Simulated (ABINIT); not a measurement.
A series of runs on SiO2 (P6_422).

```
Si O
1.0
     5.06052    0.00000    0.00000
    -2.53026    4.38254    0.00000
     0.00000    0.00000    5.54135
Si O
3 6
Direct
  0.00000 0.50000 0.33333
  0.50000 0.50000 0.66667
  0.50000 0.00000 0.00000
  0.58279 0.79139 0.83333
  0.79139 0.58279 0.50000
  0.79139 0.20861 0.16667
  0.41721 0.20861 0.83333
  0.20861 0.41721 0.50000
  0.20861 0.79139 0.16667
```

The cell and positions are those that the Materials Project relaxed with its own functionals (PBE, PBE+U or r2SCAN), kept fixed.

One G0W0 run on LDA (3×3×2 mesh, 216 bands, screening to 106.1 eV, Godby-Needs plasmon pole) corrected all points of the mesh. The rows give the lowest empty level at some of them and its correction, each set counted from its own valence top. Program: ABINIT 10.8.3.

| k point | LDA level (eV) | correction (eV) |
| --- | --- | --- |
| Γ | 5.503 | 2.940 |
| (0.000, 0.000, 0.500) | 7.308 | 3.183 |
| (0.333, 0.000, 0.500) | 8.071 | 3.349 |
| (0.333, 0.333, 0.000) | 8.262 | 3.292 |
| (0.333, 0.333, 0.500) | 8.508 | 3.563 |

**Question.** Fit the values against the LDA level by a straight line and predict the withheld point, (0.333, 0.000, 0.000) (LDA level = 6.794). How good is the prediction?

Least squares: the means are x = 7.531 and y = 3.265 eV; Σ(x − x̄)(y − ȳ) = 1.033 and Σ(x − x̄)² = 5.947, so the slope is 0.1737.

correction: 1.957 +0.1737 x eV, with an r.m.s. residual of 0.077 eV. It predicts 3.137 eV; the run gave 3.112 eV, a miss of −0.025 eV, 4 % of the range of the series. The miss is well under the scatter of the fit, which is partly luck.

A rigid shift has slope zero. Here the lowest empty band is stretched by 17.4 %, and over these points the correction spans 0.62 eV. The scatter about the line shows that the correction follows the character of each state, not its energy alone.

Limits: not at the basis limit; coarse k mesh.

Wall times in the study that this comes from, which may hold more runs than are used here (ABINIT, LDA, SiO2, 9 atoms, cutoff 36 Ha), on shared hosts:

| run | k-mesh | bands | screening cutoff | frequencies | hardware | wall time |
| --- | --- | --- | --- | --- | --- | --- |
| SCF | 6×6×4 | – | – | – | 8 MPI ranks of Arm Neoverse V2 | 39 s |
| states at fixed density | 3×3×2 | 236 | – | – | 6 MPI ranks of Arm Neoverse V2 | 87 s |
| screening | 3×3×2 | 216 | 3.9 Ha | plasmon pole | 8 MPI ranks of Arm Neoverse V2 | 67 s |
| G0W0 self-energy | 3×3×2 | 216 | 3.9 Ha | plasmon pole | 8 MPI ranks of Arm Neoverse V2 | 2.4 min |

Each time is that of one step. Some steps read the files of earlier runs, which need not all be listed here.

[Paths, hosts, dates, memory and timing lines, banners, echoed tables and standing remarks are left out of the program output.]

[Logs are printed without paths, hosts, clocks, repeated set-up lines and the standing remarks that a program may print on its own settings, such as how far it seeks lower states.]

[Runs of the session that timed out or met a known fault of the program may be left out.]

[Hosts, paths, dates, database ids (printed as entryN), source tags and the programs' standing remarks are cut or masked in the printed files.]

[G0W0 gaps are taken among the corrected bands and points alone; a level outside them can change the order at an edge.]

[Where the unnamed code stands beside ABINIT at settings called matched, ABINIT's density can come from a denser mesh and the files from another edition; pairs whose starting gaps differed by over 0.03 eV were left out, so agreement reads better than it is.]
